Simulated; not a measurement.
**Kohn anomalies in LiAg (Pm-3m)**

Wanted: frequencies of LiAg (Pm-3m) solved wavevector by wavevector at several smearings.

Method: DFT PBEsol, scalar-relativistic, plane waves, PAW.

**1. Set-up**

It takes space group Pm-3m (No. 221, cubic). Conventional cell: a = 3.168 Å, b = 3.168 Å, c = 3.168 Å, α = 90.00°, β = 90.00°, γ = 90.00°. Li has 8 Ag at 2.74 Å nearest. Nearest to Ag lie 8 Li at 2.74 Å. Farther neighbours are not listed.

**2. Relaxation**

Lattice constant and positions set the bands and the force constants, so the cell is relaxed first.

input.yaml

```yaml
crystal:
  lattice:
    - [3.168, 0.0, 0.0]
    - [0.0, 3.168, 0.0]
    - [0.0, 0.0, 3.168]
  atoms:
    - { symbol: Li, position: [0.0, 0.0, 0.0] }
    - { symbol: Ag, position: [0.5, 0.5, 0.5] }
kpoints:
  mp_grid: { grid: [10, 10, 10] }
hamiltonian:
  xc: pbesol
scf:
  occupations: { method: gaussian, width: 0.1 }
output:
  forces: true
  stress: true
  eigenvalues: true
  write_density: true
  write_potential: true
  elf: true
  volumetric_format: npy
relax:
  adjacent_minimum: "off"
  f_tol: 0.005
  max_steps: 80
  cell: { stress_tol: 0.05 }
```

The run is started by

```console
> dft run input.yaml --threads 4 --pin off --max-ram 8192MiB --backend cpu --events-out ev --progress --plain --runs-dir out
```

Numbers of over 12 decimals in the logs are rounded to 6 here.

The log of the run:

```text
[the first part of the log is left out]
  E_xc         = -194.620555
  E_vxc        = -248.552455  (∫ρ·V_xc dr)
  E_paw        = -3853.890249  (= ΣΔE_a)
  E_vpaw       = -422.762634  (= ΣTr[D̂ρ^β])
  E_aug_tail   = 0.000310  (compensation charges beyond the density's cutoff)
  E_ewald      = -2649.290914
  E_core_change = 0.322739  (= ΣΔE_core)
  E_smearing   = -0.001464  (= −TS)
  E_closure    = 0.000000  (closes the sum)
  Σ components = -7725.630519   (vs F -7725.630519, Δ=0.00e0)
--- Forces (eV/Å), atoms counted from 1 ---
  atom   1  Li    -0.00000000     0.00000000    -0.00000000
  atom   2  Ag    -0.00000000    -0.00000000     0.00000000
  max |Σ_I F_I| component: 1.88e-29 eV/Å
--- Stress (GPa, compression-positive) ---
        0.004912      -0.000000      -0.000000
        0.000000       0.004912      -0.000000
       -0.000000      -0.000000       0.004912
  P = ⅓ Tr σ = 0.0049 GPa (0.049 kbar)
--- Band table (eV; the first three rows and the last of 56) ---
  k-point 0: bands = ["-81.1560", "-44.6298", "-44.6298", "-44.6298", "-34.0019", "4.6112", "5.4562", "5.4562", "7.0335", "7.0335", "7.0335", "18.0416", "18.0416", "18.0416", "23.0026"]
  k-point 1: bands = ["-81.1558", "-44.6333", "-44.6295", "-44.6295", "-34.0012", "4.7461", "5.4746", "5.5390", "6.9712", "6.9712", "7.0387", "17.0395", "18.2821", "18.2821", "22.9753"]
  k-point 2: bands = ["-81.1553", "-44.6426", "-44.6288", "-44.6288", "-33.9993", "5.0223", "5.5232", "5.8996", "6.8142", "6.8142", "7.0524", "15.1395", "18.9744", "18.9744", "22.8977"]
  k-point 55: bands = ["-81.1502", "-44.6602", "-44.6602", "-44.6602", "-33.9826", "5.4517", "5.4517", "5.4517", "7.5781", "7.5781", "15.4487", "15.4487", "15.4487", "17.5391", "17.5391"]
--- Relaxed structure (4 steps of the walk, 4 accepted, 1 SCFs on fresh bases) ---
  F+E_penalty+E_count = -7725.63051851 eV   max|allowed force component| = 9.524e-30 eV/Å   (the final SCF, on the basis selected at the relaxed cell)
  cell:  # Å, volume = 29.8322 Å³
    - [3.101429, 0, 0]
    - [0, 3.101429, 0.0]
    - [0, 0.0, 3.101429]
  atoms:
    - { symbol: Li, position: [0, 0, 0] }
    - { symbol: Ag, position: [0.5, 0.5, 0.5] }
```

The job ended after 2.3 s (4 threads of Arm Neoverse V2, shared host; peak memory 0.32 GiB).

Relaxation path:

```tsv
step	energy less that of the first step (eV)	largest force component (eV/Å)	pressure (GPa)	volume (Å³)
1	0.0000	0.0000	-2.74	31.79
2	-0.0180	0.0000	0.38	29.61
3	-0.0182	0.0000	-0.05	29.86
4	-0.0182	0.0000	0.00	29.83
5	-0.0179	0.0000	0.00	29.83
```

The log counts 1 steps on a newly chosen plane-wave basis, not all of them marked here; energy and pressure can jump at such steps.

```tsv
conventional cell, symmetrised	before	after	change
a (Å)	3.168	3.101	-2.1 %
b (Å)	3.168	3.101	-2.1 %
c (Å)	3.168	3.101	-2.1 %
volume (Å³/atom)	15.90	14.92	-6.2 %
```

The relaxed structure:

```xyz
2
Lattice="3.1014 0.0000 0.0000 0.0000 3.1014 0.0000 0.0000 0.0000 3.1014" Properties=species:S:1:pos:R:3 pbc="T T T"
Li    0.0000    0.0000    0.0000
Ag    1.5507    1.5507    1.5507
```

Numbers from this step:

```yaml
pressure: 0.004912 GPa
volume_per_atom: 14.92 Å³
metallic_on_mesh: yes
gap_on_the_k_mesh: 0 eV
```

Valence density in the ac plane at fractional y = 0.500, with atoms of Ag within 0.2 Å of it. It is the smooth field of the valence electrons, not physical close to the nuclei.

Ten even steps from '0' (0 e/Å³) to '9' (21 e/Å³):
```
0000000000000000
0000000000000000
0000000000000000
0000000010000000
0000001222100000
0000013555310000
0000025787520000
0000125898521000
0000025787520000
0000013555310000
0000001222100000
0000000010000000
0000000000000000
0000000000000000
0000000000000000
0000000000000000
```
Columns run along a (3.1 Å), rows up along c (3.1 Å). Atoms in or near the plane, at fractional coordinates: Ag at (0.50, 0.50).

Electrostatic potential energy in the ac plane at fractional y = 0.500, with atoms of Ag within 0.2 Å of it. With pseudopotentials it is smooth inside the atoms' cores, unlike the true potential.

Ten even steps from '_' (-32 eV) to '@' (13 eV):
```
@@@@@@@@@@@@@@@@@@@@@@@@@@@@@@@@
@@@@@@@@@@@@@@@@@@@@@@@@@@@@@@@@
@@@@@@@@@@%%##########%%@@@@@@@@
@@@@@@@@%%##++======++##%%@@@@@@
@@@@@@%%##==--::::::--==##%%@@@@
@@@@@@##++--..______..--++##@@@@
@@@@@@##==::__________::==##@@@@
@@@@@@##==::__________::==##@@@@
@@@@@@##==::__________::==##@@@@
@@@@@@##++--..______..--++##@@@@
@@@@@@%%##==--::::::--==##%%@@@@
@@@@@@@@%%##++======++##%%@@@@@@
@@@@@@@@@@%%##########%%@@@@@@@@
@@@@@@@@@@@@@@@@@@@@@@@@@@@@@@@@
@@@@@@@@@@@@@@@@@@@@@@@@@@@@@@@@
@@@@@@@@@@@@@@@@@@@@@@@@@@@@@@@@
```
Columns run along a (3.1 Å; values clipped at the 3rd and 97th percentile), rows up along c (3.1 Å). Atoms in or near the plane, at fractional coordinates: Ag at (0.50, 0.50).

ELF in the ac plane at fractional y = 0.500, with atoms of Ag within 0.2 Å of it. It is the smooth field of the valence electrons, not physical close to the nuclei.

Ten even steps from '_' (0.21) to '@' (0.88):
```
________________________________
..______________________________
______________......____________
__________..::------::..________
________..::==++++++==::..______
________::==++**##**++==::______
______..--++**%%@@%%**++--..____
______..--++##@@@@@@##++--..____
______..--++**%%@@%%**++--..____
________::==++**##**++==::______
________..::==++++++==::..______
__________..::------::..________
______________......____________
..______________________________
________________________________
____..______________________..__
```
Columns run along a (3.1 Å), rows up along c (3.1 Å). Atoms in or near the plane, at fractional coordinates: Ag at (0.50, 0.50).

The largest force is now zero by symmetry and the largest stress component 0.0049 GPa, small enough for phonons.

**3. Phonons along a line: Fermi–Dirac smearing of 0.1 eV**

Each wavevector is solved by itself, so no interpolation smooths a dip of the branch.

input.yaml

```yaml
crystal:
  lattice:
    - [3.1014288365, 0.0, 0.0]
    - [0.0, 3.1014288365, 0.0]
    - [0.0, 0.0, 3.1014288365]
  atoms:
    - { symbol: Li, position: [0.0, 0.0, 0.0] }
    - { symbol: Ag, position: [0.5, 0.5, 0.5] }
kpoints:
  mp_grid: { grid: [16, 16, 16] }
hamiltonian:
  xc: pbesol
scf:
  occupations: { method: fermi_dirac, width: 0.1 }
output:
  eigenvalues: true
phonons:
  method: dfpt
  qpoints:
    - [0, 0, 0]
    - [0.0, 0.0625, 0.0]
    - [0.0, 0.1875, 0.0]
    - [0.0, 0.3125, 0.0]
    - [0.0, 0.4375, 0.0]
```

The log of the run:

```text
[...]
Crystal: 2 atoms, lattice volume = 29.832 Å³
Basis set: ecut = 420 eV, 587 PW (Γ), exchange–correlation on 48×48×48 points (8 copies of the dense FFT grid, shifted against one another)
Bands: 15, of which v1, the nominal top of the filled ones, is band 11 counted from 1 (10 counted from 0)
Symmetry: 48 space group operations
k-points: 165 of 4096
[...]
SCF iter   1: F=—  HF=-7725.630650 eV  |F-HF|=—  |Δ(HF+E_count)|=         —  Δρ=6.06e-3  dr2=1.05e-2  ethr=1.77e-3  ⟨swp⟩=4.5  Hψ=11060  notcnv=0
[...]
SCF iter   7: F=-7725.627376 eV  HF=-7725.627376 eV  |F-HF|=3.64e-12  |Δ(HF+E_count)|=  7.46e-11  Δρ=8.05e-8  dr2=1.17e-12  ethr=1.00e-12  ⟨swp⟩=3.9  Hψ=10985  notcnv=0
SCF 1 converged in 7 iterations: F = -7725.627376 eV  dr2 = 1.17e-12
[...]
NSCF: frozen V_eff on 165 k-points
WARN: eigensolver did not converge in 3 slots of this pass, the one above among them; of largest residual over every band (k=82): 1 band(s) unlocked (lowest unlocked band 14, counted from 0; max residual 4.11e-5 eV among the unlocked bands, 4.11e-5 eV over every band); of lowest unlocked band (k=82): band 14
[...]
DFPT response loops at q = (0, 0, 0) (fractional): preconditioner auto → Kerker (q_TF=auto, 2.593 Å⁻¹) (partly filled bands, converged f_vac=0.000); β = 1.00, the filter's whole step (`scf.mixing.beta` (0.50) is not read by the response loops under this deck's `scf.mixing.preconditioner`; to damp them name `kerker` or `kerker_dos`, under which they read `scf.mixing.beta`, and type it under 1.00, their step now; both keys bind the ground state too); Broyden in place of MSR1
[...]
SCF converged after 7 iterations
Free energy (F): -7725.627376 eV
[...]
Internal energy: -7725.607566 eV  (E = F + TS)
E sigma→0 (E₀):  -7725.617471 eV
Entropy (-TS):   -0.019810 eV (-9.905 meV/atom)
Fermi energy:    10.969122 eV
[...]
--- Band table (eV; the first three rows and the last of 165) ---
  k-point 0: bands = [... 7 lower, 5.4702, 7.0484, 7.0484, 7.0484, 18.0414, 18.0414, 18.0414, 23.0059]
  k-point 1: bands = [... 7 lower, 5.5004, 7.0234, 7.0234, 7.0505, 17.6044, 18.1360, 18.1360, 22.9951]
  k-point 2: bands = [... 7 lower, 5.6071, 6.9533, 6.9533, 7.0564, 16.5990, 18.4150, 18.4150, 22.9630]
  k-point 164: bands = [... 7 lower, 5.4635, 7.5945, 7.5945, 15.4521, 15.4521, 15.4521, 17.5413, 17.5413]
--- Phonons (Γ-DFPT): 2 representative perturbations + reference (Σ response iterations 7) ---
  ASR residual: 9.008e-5 → 0.000e0 eV/Å²; symmetrization residual: 2.464e-7 eV/Å²
  ASR residual per site (eV/Å²): 6.52e-6 9.01e-5
  Γ frequencies (cm⁻¹): 0.00 0.00 0.00 341.93 341.93 341.93
  non-analytic LO–TO correction: not included (Born effective charges unavailable; polar crystals: no LO–TO splitting at Γ)
--- Phonons (arbitrary-q DFPT): 5 explicit q-points ---
  q = [0, 0, 0] (of the zone-centre solve; hermiticity 1.76e-7, symmetrization 3.87e-12): -0.00 -0.00 0.00 341.93 341.93 341.93
  q = [0, 0.0625, 0] (4 solved perturbations in 4032 linear systems a pass and spin channel, the states on 1296 of 4096 k-point pairs; hermiticity 1.13e-7, symmetrization 4.62e-12): 15.77 15.77 19.23 341.49 341.49 341.74
[...]
sum rule: each row above includes the acoustic sum rule's correction from the zone centre's row sums; it moved no ω² by more than (0.51 cm⁻¹)²
```

Elapsed: 2.3 min, on 4 threads; peak memory 1.5 GiB; 9 min of CPU time.

The column dr2 measures how far the density is from self-consistency, as an energy; F and HF (Harris–Foulkes) agree once it is small.

Each wavevector solved by linear response. The frequency by |q| along the line:

```tsv
|q| along the line (Å⁻¹)	mode 1 = mode 2 (cm⁻¹)	mode 3 (cm⁻¹)	mode 4 = mode 5 (cm⁻¹)	mode 6 (cm⁻¹)
0.000	0	0	342	342
0.127	15.8	19.2	341	342
0.380	46.1	52.5	338	348
0.633	72.1	77.6	334	368
0.886	88.3	91.0	332	384
```

**4. Phonons along a line: Fermi–Dirac smearing of 0.25 eV**

The smearing blurs the Fermi surface that screens the phonons; a Fermi–Dirac width is an electronic temperature.

Edit input.yaml of step 3 so:

```diff
@@ -13,3 +13,3 @@
 scf:
-  occupations: { method: fermi_dirac, width: 0.1 }
+  occupations: { method: fermi_dirac, width: 0.25 }
 output:
```

Wider smearing eases the sum over k-points of a metal but moves the result away from its zero-temperature value.

The log of the run:

```text
band count auto-derived: 16 (N_el = 22.0; filled up to band 11; 15 by the electrons, moments and atoms)
[...]
Crystal: 2 atoms, lattice volume = 29.832 Å³
Basis set: ecut = 420 eV, 587 PW (Γ), exchange–correlation on 48×48×48 points (8 copies of the dense FFT grid, shifted against one another)
Bands: 16, of which v1, the nominal top of the filled ones, is band 11 counted from 1 (10 counted from 0)
[... 1 set-up line as in the run before ...]
k-points: 165 of 4096
[...]
SCF iter   1: F=—  HF=-7725.680164 eV  |F-HF|=—  |Δ(HF+E_count)|=         —  Δρ=6.23e-3  dr2=1.14e-2  ethr=1.77e-3  ⟨swp⟩=4.5  Hψ=11288  notcnv=0
[...]
SCF iter   8: F=-7725.676665 eV  HF=-7725.676665 eV  |F-HF|=1.82e-12  |Δ(HF+E_count)|=  2.73e-12  Δρ=5.48e-9  dr2=5.35e-15  ethr=1.00e-12  ⟨swp⟩=5.0  Hψ=9578  notcnv=0
SCF 1 converged in 8 iterations: F = -7725.676665 eV  dr2 = 5.35e-15
[...]
SCF converged after 8 iterations
Free energy (F): -7725.676665 eV
[...]
Internal energy: -7725.562522 eV  (E = F + TS)
E sigma→0 (E₀):  -7725.619593 eV
Entropy (-TS):   -0.114143 eV (-57.072 meV/atom)
Fermi energy:    10.953030 eV
[...]
--- Band table (eV; the first three rows and the last of 165) ---
  k-point 0: bands = [... 7 lower, 5.4648, 7.0428, 7.0428, 7.0428, 18.0415, 18.0415, 18.0415, 23.0047, ... 1 higher]
  k-point 1: bands = [... 7 lower, 5.4950, 7.0178, 7.0178, 7.0449, 17.6043, 18.1361, 18.1361, 22.9939, ... 1 higher]
  k-point 2: bands = [... 7 lower, 5.6019, 6.9477, 6.9477, 7.0508, 16.5987, 18.4151, 18.4151, 22.9620, ... 1 higher]
  k-point 164: bands = [... 7 lower, 5.4590, 7.5883, 7.5883, 15.4505, 15.4505, 15.4505, 17.5407, 17.5407, ... 1 higher]
[...]
ASR residual: 1.466e-4 → 0.000e0 eV/Å²; symmetrization residual: 1.617e-7 eV/Å²
  ASR residual per site (eV/Å²): 7.41e-6 1.47e-4
  Γ frequencies (cm⁻¹): 0.00 0.00 0.00 342.39 342.39 342.39
[...]
--- Phonons (arbitrary-q DFPT): 5 explicit q-points ---
[...]
```

Elapsed: 2.4 min, on 4 threads; peak memory 1.5 GiB.

Each wavevector solved by linear response. Table of frequency by |q| along the line:

```tsv
|q| along the line (Å⁻¹)	mode 1 = mode 2 (cm⁻¹)	mode 3 (cm⁻¹)	mode 4 = mode 5 (cm⁻¹)	mode 6 (cm⁻¹)
0.000	0	0	342	342
0.127	16.1	19.4	342	343
0.380	46.8	53.0	339	349
0.633	72.8	78.0	336	368
0.886	88.3	90.9	334	383
```

Against step 3 (now smearing width 0.25 eV), the free energy moves by -24.6 meV an atom.

**5. Wavevectors along a line: Fermi–Dirac smearing of 0.04 eV**

The smearing blurs the Fermi surface that screens the phonons; a Fermi–Dirac width is an electronic temperature.

Edit input.yaml of step 4 so:

```diff
@@ -13,3 +13,3 @@
 scf:
-  occupations: { method: fermi_dirac, width: 0.25 }
+  occupations: { method: fermi_dirac, width: 0.04 }
 output:
```

Narrower smearing comes nearer the zero-temperature value but asks more of the mesh.

The log of the run:

```text
[...]
Crystal: 2 atoms, lattice volume = 29.832 Å³
Basis set: ecut = 420 eV, 587 PW (Γ), exchange–correlation on 48×48×48 points (8 copies of the dense FFT grid, shifted against one another)
Bands: 15, of which v1, the nominal top of the filled ones, is band 11 counted from 1 (10 counted from 0)
[... 1 set-up line as in the run before ...]
k-points: 165 of 4096
[...]
SCF iter   1: F=—  HF=-7725.621928 eV  |F-HF|=—  |Δ(HF+E_count)|=         —  Δρ=6.01e-3  dr2=1.01e-2  ethr=1.77e-3  ⟨swp⟩=5.1  Hψ=11392  notcnv=0
[...]
SCF iter   7: F=-7725.618732 eV  HF=-7725.618732 eV  |F-HF|=0.00e0  |Δ(HF+E_count)|=  4.18e-11  Δρ=4.89e-8  dr2=2.30e-13  ethr=1.00e-12  ⟨swp⟩=5.3  Hψ=9751  notcnv=0
SCF 1 converged in 7 iterations: F = -7725.618732 eV  dr2 = 2.30e-13
[...]
SCF converged after 7 iterations
Free energy (F): -7725.618732 eV
[...]
Internal energy: -7725.615158 eV  (E = F + TS)
E sigma→0 (E₀):  -7725.616945 eV
Entropy (-TS):   -0.003574 eV (-1.787 meV/atom)
Fermi energy:    10.965485 eV
[...]
--- Band table (eV; the first three rows and the last of 165) ---
  k-point 0: bands = [... 7 lower, 5.4725, 7.0509, 7.0509, 7.0509, 18.0413, 18.0413, 18.0413, 23.0065]
  k-point 1: bands = [... 7 lower, 5.5027, 7.0258, 7.0258, 7.0529, 17.6044, 18.1359, 18.1359, 22.9956]
  k-point 2: bands = [... 7 lower, 5.6094, 6.9557, 6.9557, 7.0589, 16.5992, 18.4150, 18.4150, 22.9635]
  k-point 164: bands = [... 7 lower, 5.4654, 7.5972, 7.5972, 15.4528, 15.4528, 15.4528, 17.5416, 17.5416]
[...]
ASR residual: 3.822e-5 → 0.000e0 eV/Å²; symmetrization residual: 2.496e-7 eV/Å²
  ASR residual per site (eV/Å²): 6.40e-6 3.82e-5
  Γ frequencies (cm⁻¹): 0.00 0.00 0.00 341.58 341.58 341.58
[...]
--- Phonons (arbitrary-q DFPT): 5 explicit q-points ---
[...]
```

Elapsed: 2.3 min, on 4 threads; peak memory 1.4 GiB; 8.9 min of CPU time.

Each wavevector solved by linear response. Frequency against |q| along the line:

```tsv
|q| along the line (Å⁻¹)	mode 1 = mode 2 (cm⁻¹)	mode 3 (cm⁻¹)	mode 4 = mode 5 (cm⁻¹)	mode 6 (cm⁻¹)
0.000	0	0	342	342
0.127	15.6	19.1	341	341
0.380	46.2	52.3	338	347
0.633	71.8	77.3	333	367
0.886	88.2	91.4	332	386
```

Against step 3 (now smearing width 0.04 eV), the free energy moves by +4.3 meV an atom.

**6. Phonons along a line: Methfessel–Paxton smearing of 0.2 eV**

The smearing blurs the Fermi surface that screens the phonons; a Methfessel–Paxton width blurs it less than a thermal one.

Edit input.yaml of step 5 so:

```diff
@@ -13,3 +13,3 @@
 scf:
-  occupations: { method: fermi_dirac, width: 0.04 }
+  occupations: { method: methfessel_paxton, width: 0.2 }
 output:
```

The log of the run:

```text
[...]
Crystal: 2 atoms, lattice volume = 29.832 Å³
Basis set: ecut = 420 eV, 587 PW (Γ), exchange–correlation on 48×48×48 points (8 copies of the dense FFT grid, shifted against one another)
Bands: 15, of which v1, the nominal top of the filled ones, is band 11 counted from 1 (10 counted from 0)
[... 1 set-up line as in the run before ...]
k-points: 165 of 4096
[...]
SCF iter   1: F=—  HF=-7725.620469 eV  |F-HF|=—  |Δ(HF+E_count)|=         —  Δρ=6.01e-3  dr2=1.02e-2  ethr=1.77e-3  ⟨swp⟩=4.4  Hψ=10801  notcnv=0
[...]
SCF iter   7: F=-7725.617273 eV  HF=-7725.617273 eV  |F-HF|=9.09e-13  |Δ(HF+E_count)|=  4.46e-11  S|Δr|=    0.00e0  Δρ=5.07e-8  dr2=2.49e-13  ethr=1.00e-12  ⟨swp⟩=5.3  Hψ=9806  notcnv=0
SCF 1 converged in 7 iterations: F = -7725.617273 eV  dr2 = 2.49e-13
[...]
SCF converged after 7 iterations
Stability not checked: this state was not tested for a lower state beside it, because cold or Methfessel-Paxton smearing, or corrected tetrahedra, fill the levels in a way that the test cannot read (fill_not_monotonic; see scf.lower_state_search)
Free energy (F): -7725.617273 eV
[...]
Internal energy: -7725.616531 eV  (E = F + TS)
E sigma→0 (E₀):  -7725.617087 eV
Entropy (-TS):   -0.000741 eV (-0.371 meV/atom)
Fermi energy:    10.966770 eV
[...]
--- Band table (eV; the first three rows and the last of 165) ---
  k-point 0: bands = [... 7 lower, 5.4721, 7.0505, 7.0505, 7.0505, 18.0413, 18.0413, 18.0413, 23.0064]
  k-point 1: bands = [... 7 lower, 5.5023, 7.0255, 7.0255, 7.0526, 17.6044, 18.1359, 18.1359, 22.9955]
  k-point 2: bands = [... 7 lower, 5.6090, 6.9554, 6.9554, 7.0585, 16.5992, 18.4150, 18.4150, 22.9635]
  k-point 164: bands = [... 7 lower, 5.4652, 7.5968, 7.5968, 15.4527, 15.4527, 15.4527, 17.5415, 17.5415]
[...]
ASR residual: 3.549e-6 → 0.000e0 eV/Å²; symmetrization residual: 2.678e-7 eV/Å²
  ASR residual per site (eV/Å²): 3.45e-6 3.55e-6
  Γ frequencies (cm⁻¹): 0.00 0.00 0.00 341.62 341.62 341.62
[...]
--- Phonons (arbitrary-q DFPT): 5 explicit q-points ---
[...]
```

It took 2.3 min on 4 threads; peak memory 1.5 GiB; 9 min of CPU time.

Each wavevector solved by linear response. Frequency against |q| along the line:

```tsv
|q| along the line (Å⁻¹)	mode 1 = mode 2 (cm⁻¹)	mode 3 (cm⁻¹)	mode 4 = mode 5 (cm⁻¹)	mode 6 (cm⁻¹)
0.000	0	0	342	342
0.127	15.6	19.1	341	341
0.380	46.0	52.3	338	347
0.633	71.8	77.2	333	367
0.886	88.2	91.3	332	386
```

Against step 3 (now occupations Methfessel-Paxton and smearing width 0.2 eV), the free energy moves by +5.1 meV an atom.

**7. Smearing and the soft branch**

The lowest frequency by |q| along the line:

```tsv
|q| along the line (Å⁻¹)	fermi dirac 0.1 eV, k 16x16x16 (cm⁻¹)	fermi dirac 0.25 eV, k 16x16x16 (cm⁻¹)	fermi dirac 0.04 eV, k 16x16x16 (cm⁻¹)	methfessel paxton 0.2 eV, k 16x16x16 (cm⁻¹)
0.000	0	0	0	0
0.127	15.8	16.1	15.6	15.6
0.380	46.1	46.8	46.2	46.0
0.633	72.1	72.8	71.8	71.8
0.886	88.3	88.3	88.2	88.2
```

**8. Summary of results**

```
phonon run of the rows without a label of their own              : PBEsol, k 16×16×16
lowest branch at the last solved point, Fermi–Dirac 0.1 eV       : 88.3 cm⁻¹ at |q| = 0.886 Å⁻¹
lowest branch at the last solved point, Fermi–Dirac 0.25 eV      : 88.3 cm⁻¹ at |q| = 0.886 Å⁻¹
lowest branch at the last solved point, Fermi–Dirac 0.04 eV      : 88.2 cm⁻¹ at |q| = 0.886 Å⁻¹
lowest branch at the last solved point, Methfessel–Paxton 0.2 eV : 88.2 cm⁻¹ at |q| = 0.886 Å⁻¹
```

What this shows: No branch softens by more than 4 % of the top frequency as the smearing narrows, so no anomaly that hangs on the smearing shows at these points. The line holds 5 wavevectors, so a narrow dip between them would be missed. Between Fermi–Dirac 0.25 eV and Fermi–Dirac 0.04 eV the largest change, with modes counted by rank of frequency, is in mode 4 at |q| = 0.633 Å⁻¹, from 336 to 333 cm⁻¹; the branches hardly feel the smearing. Where branches cross, a count by rank can hide a softening. At the narrowest width the k mesh may not resolve the Fermi surface, so part of the change can be mesh noise.

[Logs are printed without paths, hosts, clocks, repeated set-up lines and the standing remarks that a program may print on its own settings, such as how far it seeks lower states.]

[Hosts, paths, dates, database ids (printed as entryN), source tags and the programs' standing remarks are cut or masked in the printed files.]
